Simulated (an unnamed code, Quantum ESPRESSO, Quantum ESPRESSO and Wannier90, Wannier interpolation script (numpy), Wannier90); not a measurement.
# Berry curvature and Hall response of Fe4N

How large a transverse current does the Berry curvature of Fe4N drive, and how does it follow the filling?

Program: Quantum ESPRESSO and Wannier90. Level of theory: PBE, plane waves, spinors with spin–orbit coupling; Wannier interpolation. Results are calculated unless marked as measured.

Report form: the programs' logs are mostly left out.

### Step 1. The starting structure

Symmetry: Pm-3m, No. 221, cubic system. Conventional cell: a = 3.674 Å, b = 3.674 Å, c = 3.674 Å, α = 90.00°, β = 90.00°, γ = 90.00°. Nearest to Fe lie 2 N at 1.84 Å. Nearest to Fe lie 12 Fe at 2.60 Å. Nearest to N lie 6 Fe at 1.84 Å. Farther neighbours and most contacts between anions are not listed.

As a file:

```cif
data_structure
_symmetry_space_group_name_H-M 'P 1'
_symmetry_Int_Tables_number 1
_cell_length_a 3.6737
_cell_length_b 3.6737
_cell_length_c 3.6737
_cell_angle_alpha 90.000
_cell_angle_beta 90.000
_cell_angle_gamma 90.000
_cell_volume 49.58
loop_
_atom_site_label
_atom_site_type_symbol
_atom_site_fract_x
_atom_site_fract_y
_atom_site_fract_z
_atom_site_occupancy
Fe1 Fe 0.00000 0.50000 0.50000 1
Fe2 Fe 0.50000 0.50000 0.00000 1
Fe3 Fe 0.50000 0.00000 0.50000 1
Fe4 Fe 0.00000 0.00000 0.00000 1
N5 N 0.50000 0.50000 0.50000 1
```

The cell is taken from the Materials Project. The cell comes from a database of computed structures and need not be a phase that has been made.

### Step 2. Self-consistent run

Without spin–orbit coupling the anomalous Hall conductivity of a collinear magnet vanishes, so the run uses two-component states. It also sets the energy scale for the windows of the Wannier step. With the coupling on, the direction of the moments lowers the symmetry and decides which components may be finite.

Starting order: parallel moments, majority spin along (0.58, 0.58, 0.58).

Input file scf.in:

```
&control
  calculation = 'scf', prefix = 'w', outdir = './tmp', pseudo_dir = './pseudo'
/
&system
  ibrav = 0, nat = 5, ntyp = 2
  ecutwfc = 77
  occupations = 'smearing', smearing = 'fd', degauss = 0.003675
  nbnd = 115
  noncolin = .true., lspinorb = .true.
  starting_magnetization(1) = 0.262, angle1(1) = 54.7356, angle2(1) = 45.0000
/
&electrons
  conv_thr = 1e-09, mixing_beta = 0.4, mixing_mode = 'plain', electron_maxstep = 100
/
CELL_PARAMETERS angstrom
 3.67367300 0.00000000 0.00000000
 0.00000000 3.67367300 0.00000000
 0.00000000 0.00000000 3.67367300
ATOMIC_SPECIES
 Fe 1.0 Fe.upf
 N 1.0 N.upf
ATOMIC_POSITIONS crystal
 Fe 0.00000000 0.50000000 0.50000000
 Fe 0.50000000 0.50000000 0.00000000
 Fe 0.50000000 0.00000000 0.50000000
 Fe 0.00000000 0.00000000 0.00000000
 N 0.50000000 0.50000000 0.50000000
K_POINTS automatic
 6 6 6 0 0 0
```

The run is started by

```bash
OMP_NUM_THREADS=1 mpirun -n 4 pw.x -nk 4 -in scf.in > scf.out
```

Elapsed: 3.4 min, on 4 MPI ranks of Arm Neoverse V1, shared host.

Numbers from this step:

```
Fermi energy           : 19.11 eV
magnetization          : 5.37, 5.37, 5.37 μB
absolute magnetization : 9.68 μB
```

Spin moment in the sphere by atom:

```tsv
atom	x (μB)	y (μB)	z (μB)	size
Fe1	1.14	1.14	1.14	1.97
Fe2	1.14	1.14	1.14	1.97
Fe3	1.14	1.14	1.14	1.97
Fe4	1.54	1.54	1.54	2.67
N5	0.02	0.02	0.02	0.03
```

The run ends ferromagnetic, in the typed pattern.

### Step 3. States along a path

A path that lies mostly off the mesh serves as the test of the interpolation.

Input file bands.in:

```
&control
  calculation = 'bands', prefix = 'w', outdir = './tmp', pseudo_dir = './pseudo', verbosity = 'low'
/
&system
  ibrav = 0, nat = 5, ntyp = 2
  ecutwfc = 77
  occupations = 'smearing', smearing = 'fd', degauss = 0.003675
  nbnd = 115
  noncolin = .true., lspinorb = .true.
  starting_magnetization(1) = 0.262, angle1(1) = 54.7356, angle2(1) = 45.0000
/
&electrons
  conv_thr = 1e-09, mixing_beta = 0.4, mixing_mode = 'plain', electron_maxstep = 100, diago_full_acc = .true.
/
CELL_PARAMETERS angstrom
 3.67367300 0.00000000 0.00000000
 0.00000000 3.67367300 0.00000000
 0.00000000 0.00000000 3.67367300
ATOMIC_SPECIES
 Fe 1.0 Fe.upf
 N 1.0 N.upf
ATOMIC_POSITIONS crystal
 Fe 0.00000000 0.50000000 0.50000000
 Fe 0.50000000 0.50000000 0.00000000
 Fe 0.50000000 0.00000000 0.50000000
 Fe 0.00000000 0.00000000 0.00000000
 N 0.50000000 0.50000000 0.50000000
K_POINTS crystal_b
6
 0.00000000 0.00000000 0.00000000 10
 0.00000000 0.50000000 0.00000000 10
 0.50000000 0.50000000 0.00000000 10
 0.00000000 0.00000000 0.00000000 10
 0.50000000 0.50000000 0.50000000 10
 0.00000000 0.50000000 0.00000000 10
```

The run is started by

```bash
OMP_NUM_THREADS=1 mpirun -n 4 pw.x -nk 4 -in bands.in > bands.out
```

It took 3.1 min on 4 MPI ranks.

### Step 4. States on the Wannier mesh

This interface needs every point of a uniform mesh, without symmetry, and many empty states for the outer window.

Input file nscf.in:

```
&control
  calculation = 'nscf', prefix = 'w', outdir = './tmp', pseudo_dir = './pseudo', verbosity = 'low'
/
&system
  ibrav = 0, nat = 5, ntyp = 2
  ecutwfc = 77
  occupations = 'smearing', smearing = 'fd', degauss = 0.003675
  nbnd = 194
  noncolin = .true., lspinorb = .true.
  starting_magnetization(1) = 0.262, angle1(1) = 54.7356, angle2(1) = 45.0000
  nosym = .true., noinv = .true.
/
&electrons
  conv_thr = 1e-09, mixing_beta = 0.4, mixing_mode = 'plain', electron_maxstep = 100, diago_full_acc = .true.
/
CELL_PARAMETERS angstrom
 3.67367300 0.00000000 0.00000000
 0.00000000 3.67367300 0.00000000
 0.00000000 0.00000000 3.67367300
ATOMIC_SPECIES
 Fe 1.0 Fe.upf
 N 1.0 N.upf
ATOMIC_POSITIONS crystal
 Fe 0.00000000 0.50000000 0.50000000
 Fe 0.50000000 0.50000000 0.00000000
 Fe 0.50000000 0.00000000 0.50000000
 Fe 0.00000000 0.00000000 0.00000000
 N 0.50000000 0.50000000 0.50000000
K_POINTS crystal
64
 0.0000000000 0.0000000000 0.0000000000 0.01562500
 0.0000000000 0.0000000000 0.2500000000 0.01562500
 0.0000000000 0.0000000000 0.5000000000 0.01562500
 ... (the rest of the uniform mesh)
```

The run is started by

```bash
OMP_NUM_THREADS=1 mpirun -n 4 pw.x -nk 4 -in nscf.in > nscf.out
```

It took 10 min on 4 MPI ranks; 40 min of CPU time.

### Step 5. Overlaps, projections and spin matrices

Overlaps between neighbouring points give spreads and the position operator; the spin matrices serve the spin current.

Input file pw2wan.in:

```
&inputpp
  outdir = './tmp', prefix = 'w', seedname = 'w'
  write_mmn = .true., write_amn = .true., write_spn = .true., spn_formatted = .true.
/
```

The run is started by

```bash
OMP_NUM_THREADS=1 mpirun -n 4 pw2wannier90.x -in pw2wan.in > pw2wannier90.out
```

Elapsed: 90 s, on 4 MPI ranks; 6 min of CPU time.

### Step 6. Subspace and localisation

Wannier90 first disentangles the subspace, then fixes the gauge.

Input file w.win:

```
num_wann = 80
num_bands = 162
exclude_bands = 1-32
dis_win_max = 71.98
dis_froz_max = 22.11
dis_num_iter = 200
dis_conv_tol = 1e-7
dis_mix_ratio = 0.8
num_iter = 200
conv_tol = 1e-6
conv_window = 4
num_print_cycles = 50
guiding_centres = true
spinors = true
spn_formatted = true
write_u_matrices = true
begin projections
f=0.000000,0.500000,0.500000:s;p;d
f=0.500000,0.500000,0.000000:s;p;d
f=0.500000,0.000000,0.500000:s;p;d
f=0.000000,0.000000,0.000000:s;p;d
f=0.500000,0.500000,0.500000:s;p
end projections
begin unit_cell_cart
ang
 3.67367300 0.00000000 0.00000000
 0.00000000 3.67367300 0.00000000
 0.00000000 0.00000000 3.67367300
end unit_cell_cart
begin atoms_frac
Fe 0.00000000 0.50000000 0.50000000
Fe 0.50000000 0.50000000 0.00000000
Fe 0.50000000 0.00000000 0.50000000
Fe 0.00000000 0.00000000 0.00000000
N 0.50000000 0.50000000 0.50000000
end atoms_frac
mp_grid = 4 4 4
begin kpoints
 0.0000000000 0.0000000000 0.0000000000
 0.0000000000 0.0000000000 0.2500000000
 0.0000000000 0.0000000000 0.5000000000
 ... (the rest of the uniform mesh)
end kpoints
```

The run is started by

```bash
OMP_NUM_THREADS=1 mpirun -n 4 wannier90.x w > wannier90.out
```

Numbers from this step:

| Property | Result |
| --- | --- |
| gauge-invariant spread | 41.09 Å² |
| diagonal spread | 0.002164 Å² |
| off-diagonal spread | 12.16 Å² |
| total spread | 53.26 Å² |

### Step 7. Check of the interpolation

Before any sum the model is held against the path.

Input file w.win:

```
(the same file with)
geninterp = true
```

The run is started by

```bash
OMP_NUM_THREADS=1 postw90.x w > geninterp.out
```

Wannier model against the run's bands. Electronic bands along the path, in eV, zero at the Fermi level; # counts the bands kept:

```tsv
point	#30	#31	#32	#33	#34	#35	#36	#37
Γ	-0.64	-0.57	-0.54	-0.52	0.17	0.17	1.79	1.80
halfway	-0.76	-0.65	-0.27	-0.23	0.18	0.19	1.21	1.24
X	-0.67	-0.64	-0.22	0.11	0.11	0.14	0.41	0.44
halfway	-0.91	-0.51	-0.14	-0.11	-0.01	0.38	0.50	0.72
M	-0.66	-0.65	-0.02	0.04	0.18	0.39	0.60	0.73
halfway	-0.53	-0.36	-0.19	-0.13	-0.08	0.02	1.05	1.07
Γ	-0.64	-0.57	-0.54	-0.52	0.17	0.17	1.79	1.80
halfway	-0.66	-0.63	0.07	0.09	0.43	0.45	0.50	0.57
R	-0.73	-0.73	-0.63	-0.60	-0.58	-0.24	-0.24	1.50
halfway	-0.88	-0.71	-0.35	0.00	0.07	0.10	0.73	1.18
X	-0.67	-0.64	-0.22	0.11	0.11	0.14	0.41	0.44
```

The same for DFT:

```tsv
point	#30	#31	#32	#33	#34	#35	#36	#37
Γ	-0.64	-0.57	-0.54	-0.52	0.17	0.17	1.79	1.80
X	-0.67	-0.64	-0.22	0.11	0.11	0.14	0.41	0.44
M	-0.66	-0.65	-0.02	0.04	0.18	0.39	0.60	0.73
Γ	-0.64	-0.57	-0.54	-0.52	0.17	0.17	1.79	1.80
R	-0.73	-0.73	-0.63	-0.60	-0.58	-0.24	-0.24	1.50
X	-0.67	-0.64	-0.22	0.11	0.11	0.14	0.41	0.44
```

Numbers from this step:

```
miss along the path near the Fermi energy, r.m.s.  : 0.0071 eV
miss along the path near the Fermi energy, largest : 0.0919 eV
```

### Step 8. Hall conductivity by postw90

postw90 sums the same curvature point by point at zero temperature, here on a coarse mesh as a check of size and sign.

Input file w.win:

```
(the same file with)
berry = true
berry_task = ahc
berry_kmesh = 12 12 12
berry_curv_adpt_kmesh = 3
berry_curv_adpt_kmesh_thresh = 200
fermi_energy_min = 18.1060
fermi_energy_max = 20.1060
fermi_energy_step = 0.1
```

The run is started by

```bash
OMP_NUM_THREADS=1 mpirun -n 4 postw90.x w > ahc.out
```

T = 0 K, mesh [12, 12, 12]. The anomalous Hall conductivity by shift of the Fermi energy, zero at the Fermi energy typed for the model:

```tsv
shift of the Fermi energy (eV)	yz (S/cm)	zx (S/cm)	xy (S/cm)
-1.000	88.1	23.1	117
-0.900	-210	-91.3	-76
-0.800	-427	-434	-383
-0.700	-610	-506	-576
-0.600	-203	-232	-215
-0.500	-122	-133	-120
-0.400	-212	-222	-208
-0.300	-214	-277	-176
-0.200	-476	-556	-470
-0.100	-423	-447	-451
0.000	-635	-610	-524
0.100	-596	-577	-582
0.200	-218	-193	-211
0.300	-292	-290	-290
0.400	-360	-366	-377
0.500	-277	-266	-291
0.600	-713	-419	-707
0.700	-144	-144	-145
0.800	-232	-230	-212
0.900	-557	-564	-540
1.000	-362	-362	-286
```

The scan is centred on the Fermi energy typed for the model. At zero temperature and on this coarse mesh it is a rough check: at zero shift it gives (-635, -610, -524) S/cm, and the dense sum at 300 K, made further on, gives (-1004, -1004, -1004).

### Step 9. Interpolation on dense meshes

Now the model is summed over the zone. Several meshes show the convergence; the finer ones use the symmetry of the state to skip equivalent points.

A script takes Wannier90's subspace and gauge as they are, with no iterations of its own, and reads the exact spin matrices. Pairs of states closer than 0.02 eV are damped in the spin and orbital sums (the key broadening serves the optics alone). Meshes are rounded to multiples of the Wannier mesh, and the results are averaged over the point group, which imposes its zeros and equalities. The key l_leaves_out drops the listed p shells from the orbital operator. Vectors are given as (σ_yz, σ_zx, σ_xy). The axis is that of the majority spin, which the programs print as a positive magnetization (up less down electrons); the magnetic moment of electrons points against their spin, so papers that count along it give the other sign.

Input file berry.in:

```
seed = w
model = wannier90
reduce_mesh = true
fermi_energy = 19.10597
temperature = 300
threads = 4
electrons = 37
moments = 1.136 1.135 1.135  1.135 1.135 1.136  1.135 1.136 1.135  1.540 1.540 1.540  0.019 0.019 0.019
meshes = 16 16 16  40 40 40  56 56 56
outer_window = 0.5 71.98
frozen_window = 0.5 22.11
l_leaves_out = 2 5 8 11  # p shells of the metals
broadening = 0.2
plane = -0.5 -0.0 -0.5  1 0 0  0 0 1
plane_points = 61
node_window = 0.2
node_mesh = 10
```

The run is started by

```bash
python berry.py berry.in
```

The job ended after 4.4 min (4 threads; peak memory 1.1 GiB).

The model follows the run's bands within 1.5 eV of the Fermi energy to 7.1 meV r.m.s. and 92 meV at worst, inside the 50 and 400 meV that were set as limits.

On the meshes from coarse to fine the Hall conductivity along the spin axis at 300 K reads -1630, -1841 and -1739 S/cm. The last step changes it by about 6 %.

T = 300 K, mesh [56, 56, 56]. Anomalous Hall conductivity, yz = zx = xy against shift of the Fermi energy, zero at the neutral filling:

```tsv
shift of the Fermi energy (eV)	anomalous Hall conductivity, yz = zx = xy (S/cm)
-1.50	-204
-1.35	-569
-1.20	-102
-1.05	22.4
-0.95	-175
-0.80	-188
-0.65	-316
-0.50	-52.8
-0.35	-199
-0.20	-706
-0.05	-1180
0.00	-1004
0.05	-778
0.20	-470
0.35	-391
0.50	-319
0.65	-469
0.80	-346
0.95	-366
1.05	-228
1.20	-83.7
1.35	-546
1.50	-7.4
```

T = 300 K, mesh [56, 56, 56]. Table of anomalous Nernst conductivity, yz = zx = xy by shift of the Fermi energy, zero at the neutral filling:

```tsv
shift of the Fermi energy (eV)	anomalous Nernst conductivity, yz = zx = xy (A/(m K))
-1.50	3.88
-1.40	0.306
-1.35	-2.31
-1.25	-1.97
-1.20	-0.08
-1.10	-0.908
-1.00	1.57
-0.95	1.17
-0.85	-0.359
-0.75	2.38
-0.70	-0.353
-0.60	-2.24
-0.55	0.997
-0.45	1.30
-0.35	-0.745
-0.30	1.55
-0.20	4.43
-0.10	1.52
-0.05	-1.30
0.00	-2.96
0.05	-2.94
0.10	-2.08
0.20	-0.502
0.30	-0.109
0.35	-1.04
0.45	0.559
0.55	1.41
0.60	0.62
0.70	-1.22
0.75	0.062
0.85	1.10
0.95	-1.76
1.00	-0.968
1.10	-0.749
1.20	0.407
1.25	1.91
1.35	0.634
1.40	-3.11
1.50	-1.66
```

Bands and moments of 0 K. Table of anomalous Nernst conductivity, yz = zx = xy by T:

```tsv
T (K)	anomalous Nernst conductivity, yz = zx = xy (A/(m K))
50	-0.478
100	-1.10
150	-1.79
200	-2.33
300	-2.96
400	-3.15
500	-3.06
```

Sign(Ω) log10(1 + |Ω|/Å²), Ω along x of the filled states over k along [1.0, 0.0, 0.0] and k along [0.0, 0.0, 1.0].

Ten even steps from '0' (-1.76) to '9' (2.10), each cell a mean:
```
452245444444444434444444312323
453386444455566423444444202554
776584455556687213444444405777
898744555443222566665324557998
444454354433556655555434655544
444556554455555555555555755544
445555555555444444454444544444
555554445554444444444443335554
555643455444444444444444335555
666723554444444444444445327766
667914544444444444444445419776
677913544444444444444445429766
667723544444444444444455337666
555522444444444444444554345555
444433344444444444455544455554
444445444444444444555544455444
445557555555555555555454555444
445556434565555554344452454444
999855423556665223445555447999
777505444443211876655544445777
465202444444314565544444631344
333213444444434434444444422234
```
Columns: k along [1.0, 0.0, 0.0] from -0.5 to 0.5; rows upwards: k along [0.0, 0.0, 1.0] from -0.5 to 0.5.

Touching points found near the Fermi energy:

```tsv
k1	k2	k3	lower band of the model	E - EF (eV)	Chern number (0: line or unresolved)
0.0011	-7.00e-4	-4.00e-4	38	0.158	0
-0.2067	-0.1491	-0.2079	37	0.048	0
0.2379	-0.1954	0.1833	36	0.061	0
0.0366	0.3106	0.4249	36	-0.119	0
-0.2243	0.2219	0.2234	36	0.067	0
0.2213	0.2199	-0.2205	36	0.067	0
-0.19	-0.1855	0.2039	37	0.078	0
-0.2334	-0.1361	0.2005	37	0.038	0
0.2102	-0.2807	-0.0941	37	0.002	0
0.1246	-0.1639	-0.1507	38	0.149	0
0.2518	-0.1788	-0.1861	37	0.073	0
-0.1902	0.2877	0.1386	37	0.053	0
0.2219	0.2207	0.2153	36	0.069	0
0.4397	0.0287	0.3067	36	-0.122	0
-0.0338	0.0429	-0.2337	38	0.174	0
0.2052	-0.1515	-0.2137	37	0.053	0
0.2942	0.1378	-0.1908	37	0.054	0
0.3377	-0.184	0.1054	37	0.07	0
0.4187	0.3043	0.1994	36	-0.098	0
-0.1958	0.1595	0.272	37	0.058	0
0.3162	0.3161	0.3157	37	-0.004	1
-0.4999	-0.1431	0.4699	37	-0.011	0
0.1116	0.3366	-0.1804	37	0.075	0
-0.1723	-0.136	0.0991	38	0.163	0
8.00e-4	0.4156	0.2944	36	-0.083	0
-0.1383	-0.3733	-0.14	37	0.119	0
-0.1453	0.4972	0.465	37	-0.015	0
0.1722	-0.3678	-0.089	38	0.099	0
-0.0749	-0.3709	0.1792	38	0.094	0
-0.0904	-0.2636	-0.2663	38	0.023	0
-0.3676	-0.083	0.1763	38	0.094	0
-0.0827	0.175	-0.3662	38	0.092	0
-0.2721	-0.0875	-0.2618	38	0.023	0
0.4926	0.4769	-0.1384	37	0.001	0
0.4747	0.4977	-0.1394	37	-0.002	0
-0.1344	0.4839	0.4996	37	0.008	0
-0.281	-0.2833	0.4061	38	0.03	1
-0.1412	-0.1357	0.414	37	0.164	0
-0.4405	0.2877	7.00e-4	36	-0.083	0
0.4987	-0.2825	-0.282	37	-0.084	-1
```

Lorentzian half width 0.2 eV; sound only where both levels lie in the frozen window. Interband conductivity against photon energy:

```tsv
photon energy (eV)	Re xx = Re yy = Re zz (S/cm)	Re yz = Re zx = Re xy (S/cm)	Im yz = Im zx = Im xy (S/cm)
0.0000	4337	-280	0
0.2500	4054	-202	-87
0.5000	4230	-167	-85
0.7500	4271	-155	-108
1.0000	4852	-123	-129
1.2500	4881	-85	-133
1.5000	4527	-64	-125
1.7500	4433	-39	-118
2.0000	4393	-29	-98
2.2500	4732	-40	-94
2.5000	5414	-34	-107
2.7500	5921	-18	-118
3.0000	6309	14	-119
3.2500	6170	33	-93
3.5000	5846	37	-75
3.7500	5447	35	-59
4.0000	5301	28	-53
4.2500	5164	29	-51
4.5000	4937	33	-46
4.7500	4752	33	-34
5.0000	4843	25	-27
5.2500	5171	14	-29
5.5000	5004	13	-41
5.7500	5023	28	-46
6.0000	5044	41	-36
```

### Step 10. Spin Hall conductivity by postw90

postw90 gives one component by its own formula, as a check of size and sign.

Input file w.win:

```
(the same file with)
berry = true
berry_task = shc
shc_method = qiao
berry_kmesh = 12 12 12
shc_alpha = 1
shc_beta = 2
shc_gamma = 3
kubo_adpt_smr = false
kubo_smr_fixed_en_width = 0.05
fermi_energy_min = 18.1060
fermi_energy_max = 20.1060
fermi_energy_step = 0.1
```

The run is started by

```bash
OMP_NUM_THREADS=1 mpirun -n 4 postw90.x w > shc.out
```

The component asked for, z:xy, has its spin off the axis of the moments.

T = 0 K, mesh [12, 12, 12]. Table of spin Hall conductivity, z:xy by shift of the Fermi energy, zero at the Fermi energy typed for the model:

```tsv
shift of the Fermi energy (eV)	spin Hall conductivity, z:xy ((hbar/e) S/cm)
-1.000	-31.9
-0.900	461
-0.800	129
-0.700	-142
-0.600	-88.2
-0.500	-58.5
-0.400	-53.8
-0.300	-172
-0.200	-113
-0.100	-94
0.000	72.8
0.100	-7.9
0.200	-68.8
0.300	-49
0.400	-202
0.500	-105
0.600	502
0.700	-22
0.800	-39.6
0.900	-139
1.000	593
```

The scan is centred on the Fermi energy typed for the model. At zero temperature and on this coarse mesh it is a rough check: at zero shift it gives 72.8, and the dense sum at 300 K gave -78.6 for this component. The two also damp close pairs of states differently (0.05 and 0.02 eV), which matters where spin–orbit splittings are that small.

### Step 11. By hand

The volume an atom is 9.92 Å³, and its cube root, d = 2.15 Å, serves as a length scale. One conductance quantum over that length gives (e²/h)/d = 3.874×10⁻⁵ S / 2.15×10⁻⁸ cm = 1802 S/cm. The computed -1739 S/cm is -0.97 of that. For a sample with a resistivity of 50 μΩ cm (σ = 2×10⁴ S/cm, a value assumed for the example) the Hall angle would be -1739/20000 = -8.7 %.

### Step 12. Summary of results

| Quantity | Value |
| --- | --- |
| state | ferromagnetic |
| anomalous Hall conductivity at 300 K (yz, zx, xy) | -1004, -1004, -1004 S/cm |
| anomalous Nernst conductivity at 300 K (yz, zx, xy) | -2.96, -2.96, -2.96 A/(m K) |
| Wannier functions | 80, miss along the path 7.1 meV r.m.s. near the Fermi energy |

What this shows: At 300 K the intrinsic Hall conductivity along the spin axis is -1739 S/cm. A shift of the Fermi energy by ±0.1 eV moves the largest component between -1180 and -603 S/cm, so doping, disorder or another functional can change it much. The Nernst value follows the slope of the Hall curve: the Mott formula on that slope gives -5.1 A/(m K) against -5.1 from the full integral. The curvature is concentrated in small spots (up to 1469 Å² on the map), which is why the sums need dense meshes. The search found 3 touching points with a Chern number within 0.2 eV of the Fermi energy; their charges sum to +1, so the list is not whole. No headline spin Hall value is taken, since the listed components don't have their spin along these moments. Only the intrinsic part is computed; wherever there are carriers, scattering adds side-jump and skew parts of either sign. The typed magnetic state was kept; it was not shown to be the lowest, and a real sample may order otherwise. The cell comes from a database of computed structures and need not be a phase that has been made.

[Logs and program files are shortened in this print: banners, set-up blocks, solver, clock and traceback lines can be left out without a mark of their own.]

[Logs are printed without paths, hosts, clocks, repeated set-up lines and the standing remarks that a program may print on its own settings, such as how far it seeks lower states.]

[Hosts, paths, dates, database ids (printed as entryN), source tags and the programs' standing remarks are cut or masked in the printed files.]

[Where a cell is said to come from a database of computed structures, the database is the Materials Project.]

[Lattice constants of own cells that a recipe calls measured were typed without a cited source.]

[This study's Quantum ESPRESSO runs used version 7.5.]
